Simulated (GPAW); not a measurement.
# How the form of the self-energy moves the gap of CdTe (P6_3mc)

How much does the gap of CdTe (P6_3mc) depend on the approximation to the self-energy?

Calculated with GPAW 26.7.0; LDA and many-body steps on it, plane waves.

### Step 1. The structure

It takes space group P6_3mc (No. 186, hexagonal). The conventional cell has a = 4.633 Å, b = 4.633 Å, c = 7.602 Å, α = 90.00°, β = 90.00°, γ = 120.00°. Nearest to Cd lie 4 Te at 2.84 to 2.85 Å. Nearest to Te lie 4 Cd at 2.84 to 2.85 Å. Farther neighbours and most contacts between anions are not listed.

As a file:

```xyz
4
Lattice="4.6333 0.0000 0.0000 -2.3166 4.0125 0.0000 0.0000 0.0000 7.6024" Properties=species:S:1:pos:R:3 pbc="T T T"
Cd    0.0000    2.6750    0.0028
Cd    2.3166    1.3375    3.8040
Te    0.0000    2.6750    2.8481
Te    2.3166    1.3375    6.6494
```

The cell and positions are those that the Materials Project relaxed with its own functionals (PBE, PBE+U or r2SCAN), kept fixed. This is not the form that CdTe usually takes at ambient conditions. Spin-orbit coupling is left out unless a step names it.

### Step 2. Empty states on the mesh, 3×3×2 mesh, 330 bands

This step: GPAW 26.7.0; DFT, LDA, plane waves, PAW.

The sums over transitions need many empty states on a uniform mesh; this step solves for them.

Contents of run.py:

```python
import json
import numpy as np
from gpaw.mpi import world
from gpaw import GPAW

calc = GPAW('gs.gpw').fixed_density(kpts={'size': (3, 3, 2), 'gamma': True},
    parallel={'domain': 1, 'band': 1},
    txt='nscf.txt')
calc.diagonalize_full_hamiltonian(nbands=330)
calc.write('full.gpw', mode='all')
res = {}
kpts = calc.get_ibz_k_points()
res['kpts'] = kpts
res['eigenvalues'] = [calc.get_eigenvalues(kpt=k) for k in range(len(kpts))]
res['n_electrons'] = calc.get_number_of_electrons()

if world.rank == 0:
    with open('result.json', 'w') as f:
        json.dump(res, f, default=lambda x: x.tolist())
```

Command:

```console
mpirun -n 4 gpaw python run.py
```

Numbers of over 12 decimals in the logs are rounded to 6 here.

Output:

```text
Diagonalizing LCAO Hamiltonian
Converting LCAO to pw mode
convergence criteria:
- Maximum integral of absolute [eigenst]ate change: 4e-08 eV^2 / valence electron
maximum number of iterations: 100

SCF iterations
|iter     |     time |      energy | eigst |  dens |
|iter:   1|  |             | +0.30 |       |
|iter:   2|  |             | -1.30 |       |
|iter:   3|  |             | -2.39 |       |
[...]
|iter:   7|  |             | -5.82 |       |
|iter:   8|  |             | -6.71 |       |
|iter:   9|  |             | -7.50c|       |
SCF steps: 9
  __  _  _
 | _ |_)|_||  |
 |__||  | ||/\| - 26.7.0

Input parameters:
  mode=PW(ecut=450.000000),
  convergence={'density': 1e-06, 'bands': -3},
  gpts=array([24, 24, 40]),
  kpts=MonkhorstPack(size=(3, 3, 2), gamma=True),
  maxiter=100,
  nbands=26,
  occupations=Occupations(name='fermi-dirac', width=0.001, fixmagmom=False),
  parallel={'domain': 1, 'band': 1},
  xc=XC(name='LDA')
Matrix size: 3027x3027
# Writing to full.gpw (mode='all')
  [... matrices ...]

timing:  # [seconds]
  Total: 23.689  # ━━━━━━━━━━━━━━━━━━━━━━━━━━━━━━━━━━━━━━━━━━━━━━━━━━━━━━━━━━
```

The job ended after 28 s (4 MPI ranks of AMD EPYC 9R14 (Zen 4), shared host; peak memory 3.1 GiB).

This step gave:

```
gap                                                           : 0.4341 eV
k of the valence top                                          : 0, 0, 0
k of the conduction bottom                                    : 0, 0, 0
least direct gap                                              : 0.4341 eV
k points computed                                             : 6
lowest point of the top converged band, above the valence top : 89.5051 eV
```

On this mesh the gap is 0.434 eV.

### Step 3. G0W0, Godby-Needs plasmon pole

G0W0 replaces the xc potential by the self-energy, built once from these orbitals. Only a window of levels is corrected, while the sums run over the empty bands that the input names.

This step: G0W0 with a vertex from the rALDA kernel on LDA, plane waves, PAW.

Contents of run.py:

```python
import json
import numpy as np
from gpaw.mpi import world
from gpaw.response.g0w0 import G0W0

gw = G0W0('full.gpw',
    filename='gw',
    kpts=[0],
    bands=(16, 20),
    ecut=100,
    nbands=320,
    integrate_gamma='WS',
    ppa=True,
    xc='rALDA',
    fxc_mode=None,
    fxc_modes=['GWP', 'GWS', 'GWG'],
    do_GW_too=True)
gw.calculate()
res = {mode: {k: v for k, v in r.items() if k != 'sigma_eskwn'}
       for mode, r in gw.all_results.items()}

if world.rank == 0:
    with open('result.json', 'w') as f:
        json.dump(res, f, default=lambda x: x.tolist())
```

Command:

```console
mpirun -n 4 gpaw python run.py
```

Output:

```text
Using integrator: PointIntegrator
FrequencyGridDescriptor(from 0.000+0.000j to 0.000+27.211j eV, 2 points)
Nonperiodic BCs:  [False False False]
Using integrator: PointIntegrator
FrequencyGridDescriptor(from 0.000+0.000j to 0.000+27.211j eV, 2 points)
Nonperiodic BCs:  [False False False]
  ___  _ _ _
 |   || | | |
 | | || | | |
 |__ ||_____|
 |___|

BZ k-points: Symmetries present (total): 6

  [... matrices ...]
18 k-points: 3 x 3 x 2 Monkhorst-Pack grid + [0.000000,0.000000,1/4]
6 k-points in the irreducible part of the Brillouin zone
       k-points in crystal coordinates                weights
   0:     0.00000000    0.00000000    0.00000000          1/18
   1:     0.00000000    0.00000000    0.50000000          1/18
   2:     0.33333333    0.00000000    0.00000000          6/18
   3:     0.33333333    0.00000000    0.50000000          6/18
   4:     0.33333333    0.33333333    0.00000000          2/18
   5:     0.33333333    0.33333333    0.50000000          2/18

Distributing spins, k-points and bands (1 x 1 x 4) over 4 processes
Number of blocks: 1

Quasi particle states:
k-points (IBZ indices): [0]
Band range: (16, 20)
  [... matrices ...]
Computational parameters:
Plane wave cut-off: 100 eV
Number of bands: 320
Coulomb cutoff: None
Broadening: 0.1 eV

fxc modes: GW, GWG, GWP, GWS
Kernel: rALDA
Using Godby-Needs plasmon-pole approximation:
  Fitting energy: i*E0, E0 = 1.000 Hartree
Summing all q:

Calculating screened Coulomb potential
No Coulomb truncation
FrequencyGridDescriptor(from 0.000+0.000j to 0.000+27.211j eV, 2 points)
Removing empty qpoint cache files...

Calculating chi0 body with:
    Ground state adapter containing:
    Number of spins: 1
    Number of kpoints: 18
    Number of irreducible kpoints: 6
    Number of completely occupied states: 18
    Number of partially occupied states: 18
    Occupied states memory: 6.328125 M / cpu

    Linear response parametrization:
    q_c: [0.0, 0.0, 0.0]
    Number of frequency points: 2
    Planewave cutoff: 100.0
    Number of bands: 320
    Number of planewaves: 313
    Broadening (eta): 1e-06
    comm.size: 4
    kncomm.size: 4
    blockcomm.size: 1

    Memory estimate of potentially large arrays:
        chi0_wGG: 2.989777 M / cpu
Integrating chi0 body.

Symmetries of q_c:
    Direct symmetries (Uq -> q): 6
    Indirect symmetries (TUq -> q): 6
In total 12 allowed symmetries.

  [... matrices ...]
6 groups of equivalent kpoints. 66.666667% reduction.

Integral kind: response function
Integrating chi0 head and wings.

Symmetries of q_c:
    Direct symmetries (Uq -> q): 6
    Indirect symmetries (TUq -> q): 6
In total 12 allowed symmetries.

  [... matrices ...]
6 groups of equivalent kpoints. 66.666667% reduction.

Integral kind: response function wings
Calculating rALDA kernel at 100.0 eV cutoff
q point 0 complete
q point 1 complete
q point 2 complete
q point 3 complete
q point 4 complete
q point 5 complete

Calculating chi0 body with:
    Ground state adapter containing:
    Number of spins: 1
    Number of kpoints: 18
    Number of irreducible kpoints: 6
[... the further q-points ...]

Results:
f:      Occupation numbers
eps:     KS-eigenvalues [eV]
vxc:     KS vxc [eV]
exx:     Exact exchange [eV]
sigma:   Self-energies [eV]
dsigma:  Self-energy derivatives
Z:       Renormalization factors
qp:      QP-energies [eV]

k-point 0 (0): (0.000, 0.000, 0.000)                GWP
band       f     eps     vxc     exx   sigma  dsigma       Z      qp
                                                                  GWP
  16   1.000   3.055 -16.051 -17.801   1.443  -0.288   0.776   2.816
  17   1.000   3.055 -16.051 -17.801   1.443  -0.288   0.776   2.816
  18   0.000   3.489 -13.846  -9.547  -3.552  -0.266   0.790   4.079
  19   0.000   4.496 -12.556  -8.162  -3.836  -0.270   0.787   4.935
                                                                  GWS
  16   1.000   3.055 -16.051 -17.801   1.907  -0.253   0.798   3.180
  17   1.000   3.055 -16.051 -17.801   1.907  -0.253   0.798   3.180
[...]
GWG
[...]
GW
[...]
17   1.000   3.055 -16.051 -17.801   1.506  -0.274   0.785   2.863
  18   0.000   3.489 -13.846  -9.547  -3.433  -0.254   0.798   4.180
  19   0.000   4.496 -12.556  -8.162  -3.705  -0.257   0.796   5.044
```

Elapsed: 8.4 min, on 4 MPI ranks; peak memory 11 GiB.

This step gave:

| Property | Result |
| --- | --- |
| gap with the vertex in the polarisability | 1.262 eV |
| gap with the vertex in the self-energy | 1.381 eV |
| gap with the vertex in both | 1.328 eV |
| G0W0 gap on the points computed | 1.317 eV |
| least direct G0W0 gap on the computed points | 1.317 eV |
| Z at the valence top | 0.7846 |
| Z at the conduction bottom | 0.7976 |
| starting gap on the mesh | 0.4341 eV |
| k of the valence top | 0, 0, 0 |
| k of the conduction bottom | 0, 0, 0 |

The gap on the mesh goes from 0.43 eV to 1.32 eV, a correction of +0.88 eV.

### Step 4. G0W0 with rALDA vertex

run.py, as its differences from that of step 3:

```diff
@@ -9,4 +9,4 @@
     bands=(16, 20),
-    ecut=100,
-    nbands=320,
+    ecut=60,
+    nbands=149,
     integrate_gamma='WS',
@@ -14,5 +14,3 @@
     xc='rALDA',
-    fxc_mode=None,
-    fxc_modes=['GWP', 'GWS', 'GWG'],
-    do_GW_too=True)
+    fxc_mode='GWG')
 gw.calculate()
```

Command:

```console
mpirun -n 4 gpaw python run.py
```

Output:

```text
Using integrator: PointIntegrator
FrequencyGridDescriptor(from 0.000+0.000j to 0.000+27.211j eV, 2 points)
Nonperiodic BCs:  [False False False]
Using integrator: PointIntegrator
FrequencyGridDescriptor(from 0.000+0.000j to 0.000+27.211j eV, 2 points)
Nonperiodic BCs:  [False False False]
  ___  _ _ _
 |   || | | |
 | | || | | |
 |__ ||_____|
 |___|

BZ k-points: Symmetries present (total): 6

  [... matrices ...]
18 k-points: 3 x 3 x 2 Monkhorst-Pack grid + [0.000000,0.000000,1/4]
6 k-points in the irreducible part of the Brillouin zone
       k-points in crystal coordinates                weights
   0:     0.00000000    0.00000000    0.00000000          1/18
   1:     0.00000000    0.00000000    0.50000000          1/18
   2:     0.33333333    0.00000000    0.00000000          6/18
   3:     0.33333333    0.00000000    0.50000000          6/18
   4:     0.33333333    0.33333333    0.00000000          2/18
   5:     0.33333333    0.33333333    0.50000000          2/18

Distributing spins, k-points and bands (1 x 1 x 4) over 4 processes
Number of blocks: 1

Quasi particle states:
k-points (IBZ indices): [0]
Band range: (16, 20)
  [... matrices ...]
Computational parameters:
Plane wave cut-off: 60 eV
Number of bands: 149
Coulomb cutoff: None
Broadening: 0.1 eV

fxc modes: GWG
Kernel: rALDA
Using Godby-Needs plasmon-pole approximation:
  Fitting energy: i*E0, E0 = 1.000 Hartree
Summing all q:

Calculating screened Coulomb potential
No Coulomb truncation
FrequencyGridDescriptor(from 0.000+0.000j to 0.000+27.211j eV, 2 points)
Removing empty qpoint cache files...

Calculating chi0 body with:
    Ground state adapter containing:
    Number of spins: 1
    Number of kpoints: 18
    Number of irreducible kpoints: 6
    Number of completely occupied states: 18
    Number of partially occupied states: 18
    Occupied states memory: 6.328125 M / cpu

    Linear response parametrization:
    q_c: [0.0, 0.0, 0.0]
    Number of frequency points: 2
    Planewave cutoff: 60.0
    Number of bands: 149
    Number of planewaves: 135
    Broadening (eta): 1e-06
    comm.size: 4
    kncomm.size: 4
    blockcomm.size: 1

    Memory estimate of potentially large arrays:
        chi0_wGG: 0.556183 M / cpu
Integrating chi0 body.

Symmetries of q_c:
    Direct symmetries (Uq -> q): 6
    Indirect symmetries (TUq -> q): 6
In total 12 allowed symmetries.

  [... matrices ...]
6 groups of equivalent kpoints. 66.666667% reduction.

Integral kind: response function
Integrating chi0 head and wings.

Symmetries of q_c:
    Direct symmetries (Uq -> q): 6
    Indirect symmetries (TUq -> q): 6
In total 12 allowed symmetries.

  [... matrices ...]
6 groups of equivalent kpoints. 66.666667% reduction.

Integral kind: response function wings
Calculating rALDA kernel at 60.0 eV cutoff
q point 0 complete
q point 1 complete
q point 2 complete
q point 3 complete
q point 4 complete
q point 5 complete

Calculating chi0 body with:
    Ground state adapter containing:
    Number of spins: 1
    Number of kpoints: 18
    Number of irreducible kpoints: 6
[... the further q-points ...]

Results:
f:      Occupation numbers
eps:     KS-eigenvalues [eV]
vxc:     KS vxc [eV]
exx:     Exact exchange [eV]
sigma:   Self-energies [eV]
dsigma:  Self-energy derivatives
Z:       Renormalization factors
qp:      QP-energies [eV]

k-point 0 (0): (0.000, 0.000, 0.000)                GWG
band       f     eps     vxc     exx   sigma  dsigma       Z      qp
                                                                  GWG
  16   1.000   3.055 -16.051 -17.801   2.041  -0.263   0.792   3.285
  17   1.000   3.055 -16.051 -17.801   2.041  -0.263   0.792   3.285
  18   0.000   3.489 -13.846  -9.547  -2.879  -0.240   0.806   4.634
  19   0.000   4.496 -12.556  -8.162  -3.124  -0.242   0.805   5.519
```

The job ended after 1.9 min (4 MPI ranks; peak memory 5 GiB).

This step gave:

| Quantity | Value |
| --- | --- |
| quasiparticle gap on the points computed | 1.349 eV |
| least direct quasiparticle gap on the computed points | 1.349 eV |
| Z at the valence top | 0.7916 |
| Z at the conduction bottom | 0.8062 |
| starting gap on the mesh | 0.4341 eV |
| k of the valence top | 0, 0, 0 |
| k of the conduction bottom | 0, 0, 0 |

Against G0W0 in GPAW (3×3×2 mesh, 320 bands, screening to 100 eV, Godby-Needs plasmon pole), the gap moves by +0.033 eV.

### Step 5. Side by side

Times are wall times on 4 MPI ranks of AMD EPYC 9R14 (Zen 4), shared host, good to a factor of about two.

```
                           run   mesh  bands  screening cutoff (eV)  DFT gap (eV)  gap on the mesh (eV)  direct (eV)     time
G0W0, Godby-Needs plasmon pole  3×3×2    320                    100         0.434                 1.317        1.317  8.4 min
        G0W0 with rALDA vertex  3×3×2    149                     60         0.434                 1.349        1.349  1.9 min
```

### Step 6. Results

| Quantity | Value |
| --- | --- |
| G0W0, Godby-Needs plasmon pole | 1.317 eV |
| G0W0 with rALDA vertex | 1.349 eV |
| known limits | not at the basis limit; no spin-orbit coupling; coarse k mesh |

**Reading.** G0W0 with rALDA vertex: +0.033 eV against G0W0, Godby-Needs plasmon pole, at other bands or cutoff, so not like for like. With the rALDA kernel as a vertex the gap is 1.26 eV (in the polarisability), 1.38 eV (in the self-energy) and 1.33 eV (in both), against 1.32 eV without. Bands and cutoff are finite, so the gap is not at the basis limit. The miss can reach some tenths of an eV and take either sign; the mesh is an error of its own. These stock PAW sets were not made for GW; the filled d or f shell of Te lies in the frozen core, which bears on start and correction. In the G0W0 runs levels were corrected at 1 k point alone, so a gap called «on the mesh» is the least over those, and an edge elsewhere would be missed. The 3×3×2 mesh is coarse for this cell, which bears on the long-range parts of exchange and screening. The many-body steps are scalar-relativistic: spin-orbit coupling is not in them.

[Paths, hosts, dates, memory and timing lines, banners, echoed tables and standing remarks are left out of the program output.]

[Logs are printed without paths, hosts, clocks, repeated set-up lines and the standing remarks that a program may print on its own settings, such as how far it seeks lower states.]

[Runs of the session that timed out or met a known fault of the program may be left out.]

[Hosts, paths, dates, database ids (printed as entryN), source tags and the programs' standing remarks are cut or masked in the printed files.]
